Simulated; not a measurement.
## Si2Mo (I4/mmm): free strain along c against strain, fitted and tested on a withheld row

The database entry behind the starting cell is an old determination (1927), so it need not match the best structure at ambient conditions.

System: Si2Mo (I4/mmm), 2 Si and 1 Mo in the cell. From the study “Si2Mo (I4/mmm): modes against biaxial strain in the (001) plane, that of a and b”.

Method: DFT PBEsol, scalar-relativistic, plane waves, PAW; PAW set soft_1. Settings shared by all rows: cutoff 420 eV. The PAW files were made for PBE; the program adapts parts of them to the functional of the run, but their partial waves stay those of PBE, an approximation that was not tested in this session. Only the zone centre was solved, so an instability at another wavevector cannot show here.

Stress is positive in compression; energies are extrapolated to zero smearing, and E0 is that at rest; the edges not held and the atoms are relaxed in each cell; all runs use 20×20×20 k points and Methfessel-Paxton smearing of 0.2 eV.

Computed values, one withheld:

| strain (%) | free strain along c (%) |
| --- | --- |
| -4 | 1.819 |
| -3 | 1.282 |
| -2 | ? |
| -1 | 0.384 |
| 0 | 0.000 |
| 1 | -0.347 |
| 2 | -0.666 |
| 3 | -0.959 |
| 4 | -1.231 |

Choose a law, fit it, and give the withheld free strain along c (strain = -2 %).

**Law.** A free edge answers a strain in proportion at first, so a cubic holds the ratio and its change. In symbols, y = c0 + c1 x + c2 x² + c3 x³, both in %, with free strain along c in %.

**Fit.** Least squares on 8 rows gives c0 = -0.001024, c1 = -0.36429, c2 = 0.018343 and c3 = -0.0010557.

| strain (%) | computed | fit | computed − fit |
| --- | --- | --- | --- |
| -4 | 1.819 | 1.8172 | 0.0018 |
| -3 | 1.282 | 1.2854 | -0.0034 |
| -1 | 0.384 | 0.3827 | 0.0013 |
| 0 | 0.000 | -0.0010 | 0.0010 |
| 1 | -0.347 | -0.3480 | 0.0010 |
| 2 | -0.666 | -0.6647 | -0.0013 |
| 3 | -0.959 | -0.9573 | -0.0017 |
| 4 | -1.231 | -1.2323 | 0.0013 |

At zero strain the ratio is −c1 = 0.364, the biaxial relaxation ratio of this plane.

**Prediction.** At strain = -2 % the law predicts 0.8094 %. The computed value is 0.808 %, 0.0014 below the prediction (0.2 % of it). The row lies between fitted rows, so this is an interpolation. The miss is smaller than the rms residual of the fit, 0.0018.

Measured cost of this study's runs, whether or not they are used above (PBEsol, Si2Mo, 3 atoms, cutoff 420 eV), all on 4 threads of Arm Neoverse V1, shared host:

| run | k-mesh | runs | wall time |
| --- | --- | --- | --- |
| cell relaxation | 18×18×18 | 1 | 19 s |
| cell relaxation | 20×20×20 | 9 | 20 to 34 s each |
| DFPT phonons | 20×20×20 | 9 | 90 to 97 s each |

[Hosts, paths, dates, database ids (printed as entryN), source tags and the programs' standing remarks are cut or masked in the printed files.]
